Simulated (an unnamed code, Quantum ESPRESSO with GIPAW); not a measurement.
# LiCN: from the crystal structure to its NMR spectrum

The task is to compute the NMR parameters of LiCN site by site.

Main program and level: Quantum ESPRESSO with GIPAW 8.0dev (patched build); DFT, PBE, plane-wave PAW (pslibrary 1.0.0 recipes), scalar-relativistic, GIPAW; a patched development version of the program.

### Step 1. The structure

It takes space group Pnma (No. 62, orthorhombic). Conventional cell: a = 8.730 Å, b = 3.730 Å, c = 6.520 Å, α = 90.00°, β = 90.00°, γ = 90.00°. Nearest to N lie 1 C at 1.18 Å and 3 Li at 2.05 to 2.17 Å. Nearest to C lie 1 N at 1.18 Å and 1 Li at 2.11 Å. Li has 3 N at 2.05 to 2.17 Å and 1 C at 2.11 Å nearest. Farther neighbours and most contacts between anions are not listed.

The cell is an entry of the Crystallography Open Database; it need not be the form that is stable at ambient conditions.

This structure had its atoms relaxed beforehand (DFT, PBE, plane-wave PAW (pslibrary 1.0.0 recipes), Quantum ESPRESSO with GIPAW), starting from the database entry, since shieldings follow bond lengths closely.

### Step 2. Self-consistent run

First the ground state. The response equations take the occupied wavefunctions as exact, so conv_thr is set much tighter than for an energy. No empty states are asked for: the response is solved without them. The mesh has a spacing of 0.33 Å⁻¹ at most. The PAW files were made with ld1.x from the pslibrary 1.0.0 recipes, with GIPAW reconstruction switched on.

Contents of run_scf.py:

```python
from ase import Atoms
from ase.calculators.espresso import Espresso, EspressoProfile

atoms = Atoms(
    ['N', 'N', 'N', 'N', 'C', 'C', 'C', 'C', 'Li', 'Li', 'Li', 'Li'],
    cell=[
        [8.73000000, 0.00000000, 0.00000000],
        [0.00000000, 3.73000000, 0.00000000],
        [0.00000000, 0.00000000, 6.52000000],
    ],
    scaled_positions=[
        [0.59355902, 0.25000000, 0.35719284],
        [0.40644098, 0.75000000, 0.64280716],
        [0.90644098, 0.75000000, 0.85719284],
        [0.09355902, 0.25000000, 0.14280716],
        [0.69417060, 0.25000000, 0.23674052],
        [0.30582940, 0.75000000, 0.76325948],
        [0.80582940, 0.75000000, 0.73674052],
        [0.19417060, 0.25000000, 0.26325948],
        [0.87620955, 0.25000000, 0.02312320],
        [0.12379045, 0.75000000, 0.97687680],
        [0.62379045, 0.75000000, 0.52312320],
        [0.37620955, 0.25000000, 0.47687680],
    ],
    pbc=True,
)
atoms.calc = Espresso(
    profile=EspressoProfile(command='mpirun -np 4 pw.x -nk 4', pseudo_dir='./'),
    pseudopotentials={
        'N': 'N.pbe-n-kjpaw_psl.1.0.0-gipaw.UPF',
        'C': 'C.pbe-n-kjpaw_psl.1.0.0-gipaw.UPF',
        'Li': 'Li.pbe-sl-kjpaw_psl.1.0.0-gipaw.UPF',
    },
    input_data={
        'control': {'calculation': 'scf', 'prefix': 'x', 'outdir': './tmp/'},
        'system': {'ecutwfc': 55, 'ecutrho': 340, 'nbnd': 24},
        'electrons': {'conv_thr': 1.0e-10, 'mixing_beta': 0.7, 'electron_maxstep': 100},
    },
    kpts=(3, 6, 3),
    koffset=(0, 0, 0),
)
print('energy', atoms.get_potential_energy(), 'eV')
```

ASE writes espresso.pwi from it and starts pw.x, whose log goes to espresso.pwo.

Contents of espresso.pwi:

```
&CONTROL
   calculation      = 'scf'
   outdir           = './tmp/'
   prefix           = 'x'
   pseudo_dir       = './'
/
&SYSTEM
   nbnd             = 24
   ecutwfc          = 55
   ecutrho          = 340
   ntyp             = 3
   nat              = 12
   ibrav            = 0
/
&ELECTRONS
   electron_maxstep = 100
   conv_thr         = 1e-10
   mixing_beta      = 0.7
/
&IONS
/
&CELL
/
&FCP
/
&RISM
/
ATOMIC_SPECIES
N 14.007 N.pbe-n-kjpaw_psl.1.0.0-gipaw.UPF
C 12.011 C.pbe-n-kjpaw_psl.1.0.0-gipaw.UPF
Li 6.94 Li.pbe-sl-kjpaw_psl.1.0.0-gipaw.UPF

K_POINTS automatic
3 6 3  0 0 0

CELL_PARAMETERS angstrom
8.73000000000000 0.00000000000000 0.00000000000000
0.00000000000000 3.73000000000000 0.00000000000000
0.00000000000000 0.00000000000000 6.52000000000000

ATOMIC_POSITIONS angstrom
N 5.1817702446 0.9325000000 2.3288973168  
N 3.5482297554 2.7975000000 4.1911026832  
N 7.9132297554 2.7975000000 5.5888973168  
N 0.8167702446 0.9325000000 0.9311026832  
C 6.0601093380 0.9325000000 1.5435481904  
C 2.6698906620 2.7975000000 4.9764518096  
C 7.0348906620 2.7975000000 4.8035481904  
C 1.6951093380 0.9325000000 1.7164518096  
Li 7.6493093715 0.9325000000 0.1507632640  
Li 1.0806906285 2.7975000000 6.3692367360  
Li 5.4456906285 2.7975000000 3.4107632640  
Li 3.2843093715 0.9325000000 3.1092367360
```

On the command line:

```console
$ python run_scf.py
```

The program printed:

```text
Warning: card &CELL ignored
Warning: card &FCP ignored
Warning: card &RISM ignored

     using ibrav=0 with symmetry is DISCOURAGED, use correct ibrav instead

     bravais-lattice index     =            0
     lattice parameter (alat)  =      16.4973  a.u.
     unit-cell volume          =    1432.7396 (a.u.)^3
     number of atoms/cell      =           12
     number of atomic types    =            3
     number of electrons       =        48.00
     number of Kohn-Sham states=           24
     kinetic-energy cutoff     =      55.0000  Ry
     charge density cutoff     =     340.0000  Ry
     scf convergence threshold =      1.0E-10
     mixing beta               =       0.7000
     number of iterations used =            8  plain     mixing
     Exchange-correlation= SLA-PW-PBX-PBC
                           (   1   4   3   4   0   0   0)
[...]
N                 5.00    14.00700     N ( 1.00)
     C                 4.00    12.01100     C ( 1.00)
     Li                3.00     6.94000     Li( 1.00)

      8 Sym. Ops., with inversion, found ( 6 have fractional translation)
[...]
number of k points=    16
[...]
Dense  grid:   151685 G-vectors     FFT dimensions: ( 100,  48,  80)

     Smooth grid:    79011 G-vectors     FFT dimensions: (  80,  36,  60)

     Check: negative core charge=   -0.000007

     Initial potential from superposition of free atoms

     starting charge      47.9814, renormalised to      48.0000
     Starting wfcs are   52 randomized atomic wfcs

     Self-consistent Calculation

     iteration #  1     ecut=    55.00 Ry     beta= 0.70
     Davidson diagonalization with overlap
     ethr =  1.00E-02,  avg # of iterations =  2.0

     total energy              =    -246.19168993 Ry
     estimated scf accuracy    <       2.06843269 Ry

     iteration #  2     ecut=    55.00 Ry     beta= 0.70
     Davidson diagonalization with overlap
     ethr =  4.31E-03,  avg # of iterations =  3.9

     total energy              =    -246.55898727 Ry
     estimated scf accuracy    <       2.54208741 Ry

     iteration #  3     ecut=    55.00 Ry     beta= 0.70
     Davidson diagonalization with overlap
     ethr =  4.31E-03,  avg # of iterations =  2.9

     total energy              =    -247.00794807 Ry
     estimated scf accuracy    <       0.03217758 Ry

[...]
total energy              =    -247.05902727 Ry
[...]
iteration # 17     ecut=    55.00 Ry     beta= 0.70
     Davidson diagonalization with overlap
     ethr =  7.75E-13,  avg # of iterations =  3.6

     total energy              =    -247.05902727 Ry
     estimated scf accuracy    <          6.1E-10 Ry

     iteration # 18     ecut=    55.00 Ry     beta= 0.70
     Davidson diagonalization with overlap
     ethr =  7.75E-13,  avg # of iterations =  3.1

     End of self-consistent calculation
     [one-electron energies left out]

!    total energy              =    -247.05902727 Ry
     total all-electron energy =      -803.310621 Ry
     estimated scf accuracy    <          2.1E-11 Ry

     The total energy is the sum of the following terms:
     one-electron contribution =    -143.52671650 Ry
     hartree contribution      =      80.06427302 Ry
     xc contribution           =     -55.28788626 Ry
     ewald contribution        =     -71.97595296 Ry
     one-center paw contrib.   =     -56.33274457 Ry

     convergence has been achieved in  18 iterations
[...]
JOB DONE.
```

Run time: 56 s. Hardware: 4 MPI ranks of Arm Neoverse V1, shared host; peak memory 0.79 GiB.

It converged in 18 cycles to an estimated accuracy of 2e-11 Ry, on 16 irreducible k-points.

### Step 3. Shieldings

The job finds the current that a weak uniform field induces (applied as a long wave, q_gipaw) and the field that this current makes at each nucleus. On atoms with p or d valence electrons much of the paramagnetic part arises close to the nucleus, where the PAW partial waves rebuild the true states. pawproj makes the reconstruction use the PAW data sets' own projectors.

Contents of nmr.in:

```
&inputgipaw
  job = 'nmr'
  prefix = 'x'
  tmp_dir = './tmp/'
  restart_mode = 'from_scratch'
  verbosity = 'low'
  q_gipaw = 0.01
  spline_ps = .true.
  conv_threshold = 1.0d-11
  use_nmr_macroscopic_shape = .false.
  pawproj(1) = .true.
  pawproj(2) = .true.
  pawproj(3) = .true.
/
```

On the command line:

```console
$ mpirun -np 4 gipaw.x -in nmr.in > nmr.out
```

The program printed:

```text
[banner, memory and clock lines left out]
[a note of our patched build left out]

     Parallelizing q-star over 1 images

     IMPORTANT: XC functional enforced from input :
     Exchange-correlation= PBE
                           (   1   4   3   4   0   0   0)
     Any further DFT definition will be discarded
     Please, verify this is what you really want

     Check: negative core charge=   -0.000007
[...]
alpha_pv=     84.0496 eV

     spline_ps is .false., expect some extrapolation errors

     q-space interpolation up to    66.00 Rydberg

     GIPAW job: nmr
     NMR macroscopic correction: no
[...]
Computing the magnetic susceptibility     isolve=0    ethr=  0.1000E-10
     Starting from scratch
     k-point #    1 of    16      pool #  1    cpu time:       0.8
[...]
End of magnetic susceptibility calculation

     f-sum rule (1st term):
           -42.7615          0.0000          0.0000
             0.0000        -42.8001          0.0000
             0.0000          0.0000        -42.7438

     f-sum rule (2nd term):
            -0.4663          0.0000          0.0000
             0.0000         -0.4272          0.0000
             0.0000          0.0000         -0.4839

     f-sum rule (should be   -43.2262):
           -43.2277          0.0000          0.0000
             0.0000        -43.2274          0.0000
             0.0000          0.0000        -43.2277

[... susceptibilities left out ...]
     Contributions to the NMR chemical shifts: -------------------------------

     Macroscopic shape contribution in ppm:                    0.00
             0.0000          0.0000          0.0000
             0.0000          0.0000          0.0000
             0.0000          0.0000          0.0000

     Core contribution in ppm:

     Atom  1  N   pos: (  0.593559  0.106816  0.266769)  core sigma:         235.78
     Atom  2  N   pos: (  0.406441  0.320447  0.480080)  core sigma:         235.78
     Atom  3  N   pos: (  0.906441  0.320447  0.640194)  core sigma:         235.78
     Atom  4  N   pos: (  0.093559  0.106816  0.106656)  core sigma:         235.78
     Atom  5  C   pos: (  0.694171  0.106816  0.176810)  core sigma:         200.51
     Atom  6  C   pos: (  0.305829  0.320447  0.570040)  core sigma:         200.51
     Atom  7  C   pos: (  0.805829  0.320447  0.550235)  core sigma:         200.51
     Atom  8  C   pos: (  0.194171  0.106816  0.196615)  core sigma:         200.51
     Atom  9  Li  pos: (  0.876210  0.106816  0.017270)  core sigma:           0.00
     Atom 10  Li  pos: (  0.123790  0.320447  0.729580)  core sigma:           0.00
     Atom 11  Li  pos: (  0.623790  0.320447  0.390695)  core sigma:           0.00
     Atom 12  Li  pos: (  0.376210  0.106816  0.356155)  core sigma:           0.00

     Bare contribution in ppm:

     Atom  1  N   pos: (  0.593559  0.106816  0.266769)  bare sigma:         -45.13
[...]
Atom  2  N   pos: (  0.406441  0.320447  0.480080)  bare sigma:         -45.13
[...]
Atom  3  N   pos: (  0.906441  0.320447  0.640194)  bare sigma:         -45.13
[...]
Atom  4  N   pos: (  0.093559  0.106816  0.106656)  bare sigma:         -45.13
[...]
Atom  5  C   pos: (  0.694171  0.106816  0.176810)  bare sigma:         -81.49
[...]
Atom  6  C   pos: (  0.305829  0.320447  0.570040)  bare sigma:         -81.49
[...]
Atom  7  C   pos: (  0.805829  0.320447  0.550235)  bare sigma:         -81.49
[...]
Atom  8  C   pos: (  0.194171  0.106816  0.196615)  bare sigma:         -81.49
[...]
Atom  9  Li  pos: (  0.876210  0.106816  0.017270)  bare sigma:          16.96
[...]
Atom 10  Li  pos: (  0.123790  0.320447  0.729580)  bare sigma:          16.96
[...]
Atom 11  Li  pos: (  0.623790  0.320447  0.390695)  bare sigma:          16.96
[...]
Atom 12  Li  pos: (  0.376210  0.106816  0.356155)  bare sigma:          16.96
[...]
Diamagnetic contribution in ppm:

     Atom  1  N   pos: (  0.593559  0.106816  0.266769)  dia sigma:           6.15
[...]
Atom  2  N   pos: (  0.406441  0.320447  0.480080)  dia sigma:           6.15
[...]
Atom  3  N   pos: (  0.906441  0.320447  0.640194)  dia sigma:           6.15
[...]
Atom  4  N   pos: (  0.093559  0.106816  0.106656)  dia sigma:           6.15
[...]
Atom  5  C   pos: (  0.694171  0.106816  0.176810)  dia sigma:           4.22
[...]
Atom  6  C   pos: (  0.305829  0.320447  0.570040)  dia sigma:           4.22
[...]
Atom  7  C   pos: (  0.805829  0.320447  0.550235)  dia sigma:           4.22
[...]
Atom  8  C   pos: (  0.194171  0.106816  0.196615)  dia sigma:           4.22
[...]
Atom  9  Li  pos: (  0.876210  0.106816  0.017270)  dia sigma:          70.56
[...]
Atom 10  Li  pos: (  0.123790  0.320447  0.729580)  dia sigma:          70.56
[...]
Atom 11  Li  pos: (  0.623790  0.320447  0.390695)  dia sigma:          70.56
[...]
Atom 12  Li  pos: (  0.376210  0.106816  0.356155)  dia sigma:          70.56
[...]
Paramagnetic contribution in ppm:

     Atom  1  N   pos: (  0.593559  0.106816  0.266769)  para sigma:        -167.16
[...]
Atom  2  N   pos: (  0.406441  0.320447  0.480080)  para sigma:        -167.16
[...]
Atom  3  N   pos: (  0.906441  0.320447  0.640194)  para sigma:        -167.16
[...]
Atom  4  N   pos: (  0.093559  0.106816  0.106656)  para sigma:        -167.16
[...]
Atom  5  C   pos: (  0.694171  0.106816  0.176810)  para sigma:        -117.94
[...]
Atom  6  C   pos: (  0.305829  0.320447  0.570040)  para sigma:        -117.94
[...]
Atom  7  C   pos: (  0.805829  0.320447  0.550235)  para sigma:        -117.94
[...]
Atom  8  C   pos: (  0.194171  0.106816  0.196615)  para sigma:        -117.94
[...]
Atom  9  Li  pos: (  0.876210  0.106816  0.017270)  para sigma:          -1.70
[...]
Atom 10  Li  pos: (  0.123790  0.320447  0.729580)  para sigma:          -1.70
[...]
Atom 11  Li  pos: (  0.623790  0.320447  0.390695)  para sigma:          -1.70
[...]
Atom 12  Li  pos: (  0.376210  0.106816  0.356155)  para sigma:          -1.70
[...]
Paramagnetic US occ-occ contribution in ppm:

     Atom  1  N   pos: (  0.593559  0.106816  0.266769)  para_oo sigma:          -1.36
[...]
Atom  2  N   pos: (  0.406441  0.320447  0.480080)  para_oo sigma:          -1.36
[...]
Atom  3  N   pos: (  0.906441  0.320447  0.640194)  para_oo sigma:          -1.36
[...]
Atom  4  N   pos: (  0.093559  0.106816  0.106656)  para_oo sigma:          -1.36
[...]
Atom  5  C   pos: (  0.694171  0.106816  0.176810)  para_oo sigma:          -1.13
[...]
Atom  6  C   pos: (  0.305829  0.320447  0.570040)  para_oo sigma:          -1.13
[...]
Atom  7  C   pos: (  0.805829  0.320447  0.550235)  para_oo sigma:          -1.13
[...]
Atom  8  C   pos: (  0.194171  0.106816  0.196615)  para_oo sigma:          -1.13
[...]
Atom  9  Li  pos: (  0.876210  0.106816  0.017270)  para_oo sigma:          -0.00
[...]
Atom 10  Li  pos: (  0.123790  0.320447  0.729580)  para_oo sigma:          -0.00
[...]
Atom 11  Li  pos: (  0.623790  0.320447  0.390695)  para_oo sigma:          -0.00
[...]
Atom 12  Li  pos: (  0.376210  0.106816  0.356155)  para_oo sigma:          -0.00
[...]
Paramagnetic US L_R Q_R contribution in ppm:

     Atom  1  N   pos: (  0.593559  0.106816  0.266769)  para_lq sigma:         -54.00
[...]
Atom  2  N   pos: (  0.406441  0.320447  0.480080)  para_lq sigma:         -54.00
[...]
Atom  3  N   pos: (  0.906441  0.320447  0.640194)  para_lq sigma:         -54.00
[...]
Atom  4  N   pos: (  0.093559  0.106816  0.106656)  para_lq sigma:         -54.00
[...]
Atom  5  C   pos: (  0.694171  0.106816  0.176810)  para_lq sigma:         -21.49
[...]
Atom  6  C   pos: (  0.305829  0.320447  0.570040)  para_lq sigma:         -21.49
[...]
Atom  7  C   pos: (  0.805829  0.320447  0.550235)  para_lq sigma:         -21.49
[...]
Atom  8  C   pos: (  0.194171  0.106816  0.196615)  para_lq sigma:         -21.49
[...]
Atom  9  Li  pos: (  0.876210  0.106816  0.017270)  para_lq sigma:          -0.15
[...]
Atom 10  Li  pos: (  0.123790  0.320447  0.729580)  para_lq sigma:          -0.15
[...]
Atom 11  Li  pos: (  0.623790  0.320447  0.390695)  para_lq sigma:          -0.15
[...]
Atom 12  Li  pos: (  0.376210  0.106816  0.356155)  para_lq sigma:          -0.15
[...]
Total NMR chemical shifts in ppm: ---------------------------------------
     (adopting the Simpson convention for anisotropy and asymmetry)-----------

     Atom  1  N   pos: (  0.593559  0.106816  0.266769)  Total sigma:         -25.73
            92.1099         -0.0000       -260.8487
             0.0000       -201.1451          0.0000
          -251.5410          0.0000         31.8569

     N       1    anisotropy:    518.50    eta:    0.0150
[...]
Atom  2  N   pos: (  0.406441  0.320447  0.480080)  Total sigma:         -25.73
[... its tensor is left out ...]
     Atom  3  N   pos: (  0.906441  0.320447  0.640194)  Total sigma:         -25.73
[... its tensor is left out ...]
     Atom  4  N   pos: (  0.093559  0.106816  0.106656)  Total sigma:         -25.73
[... its tensor is left out ...]
     Atom  5  C   pos: (  0.694171  0.106816  0.176810)  Total sigma:         -17.32
            72.9256          0.0000       -208.1274
             0.0000       -152.5655          0.0000
          -215.1182          0.0000         27.6846

     C       5    anisotropy:    420.68    eta:    0.0355
[...]
Atom  6  C   pos: (  0.305829  0.320447  0.570040)  Total sigma:         -17.32
[... its tensor is left out ...]
     Atom  7  C   pos: (  0.805829  0.320447  0.550235)  Total sigma:         -17.32
[... its tensor is left out ...]
     Atom  8  C   pos: (  0.194171  0.106816  0.196615)  Total sigma:         -17.32
[... its tensor is left out ...]
     Atom  9  Li  pos: (  0.876210  0.106816  0.017270)  Total sigma:          85.66
            86.4848         -0.0000         -1.2158
            -0.0000         85.4252         -0.0000
            -1.2443          0.0000         85.0802

     Li      9    anisotropy:      2.30    eta:    0.6897
[...]
Atom 10  Li  pos: (  0.123790  0.320447  0.729580)  Total sigma:          85.66
[... its tensor is left out ...]
     Atom 11  Li  pos: (  0.623790  0.320447  0.390695)  Total sigma:          85.66
[... its tensor is left out ...]
     Atom 12  Li  pos: (  0.376210  0.106816  0.356155)  Total sigma:          85.66
[... its tensor is left out ...]
```

It took 11 min on 4 MPI ranks; peak memory 0.54 GiB.

The f-sum rule is met to 0.0015 of 43.2 (0.003 %). Converged shieldings require that this miss be small, but a small miss does not prove them.

From the symmetric part of each tensor, with principal values σ11 ≤ σ22 ≤ σ33: σ_iso is their mean, the span is σ33 − σ11 and the skew 3(σ_iso − σ22)/span. (gipaw.x prints an anisotropy in another convention.)

| site | atom no. | atoms in cell | σ_iso (ppm) | span (ppm) | skew |
| --- | --- | --- | --- | --- | --- |
| N | 1 | 4 | -25.7 | 521.1 | 0.98 |
| C | 5 | 4 | -17.3 | 425.7 | 0.95 |
| Li | 9 | 4 | 85.66 | 2.83 | 0.25 |

The macroscopic shape term is switched off. For a spherical sample the valence susceptibility of this run would add about 5 ppm to every site, a rough estimate, since the susceptibility converges slowly and lacks part of the PAW terms. Differences within the crystal don't depend on it, but shieldings of different compounds can't be compared to better than a few ppm without it.

In this run the largest span is that of N (site symmetry m), with principal values -201.1, -196.0 and 319.9 ppm. On N the most shielded direction lies along its short bond to C: a field along the bond can't mix the bonding orbital with those across it, so the paramagnetic term is smallest there. On C the most shielded direction lies along its short bond to N: a field along the bond can't mix the bonding orbital with those across it, so the paramagnetic term is smallest there.

How the isotropic values are made up (ppm). The core part is that of the free atom's core; bare is the current of the smooth valence states; the last two are what the PAW spheres add to the diamagnetic and the paramagnetic current:

| site | core | bare | reconstruction, dia | reconstruction, para |
| --- | --- | --- | --- | --- |
| N | 235.8 | -45.1 | 6.1 | -222.5 |
| C | 200.5 | -81.5 | 4.2 | -140.6 |
| Li | 0.0 | 17.0 | 70.6 | -1.9 |

[end of part 1 of 2]

[Banner, clock, file and message-heading lines were taken out of the pw.x and gipaw.x logs.]

[Logs are printed without paths, hosts, clocks, repeated set-up lines and the standing remarks that a program may print on its own settings, such as how far it seeks lower states.]

[Hosts, paths, dates, database ids (printed as entryN), source tags and the programs' standing remarks are cut or masked in the printed files.]

[Where no reference line passes its bar on scatter, no shift is given, so a measured shift of this compound may stand uncompared.]
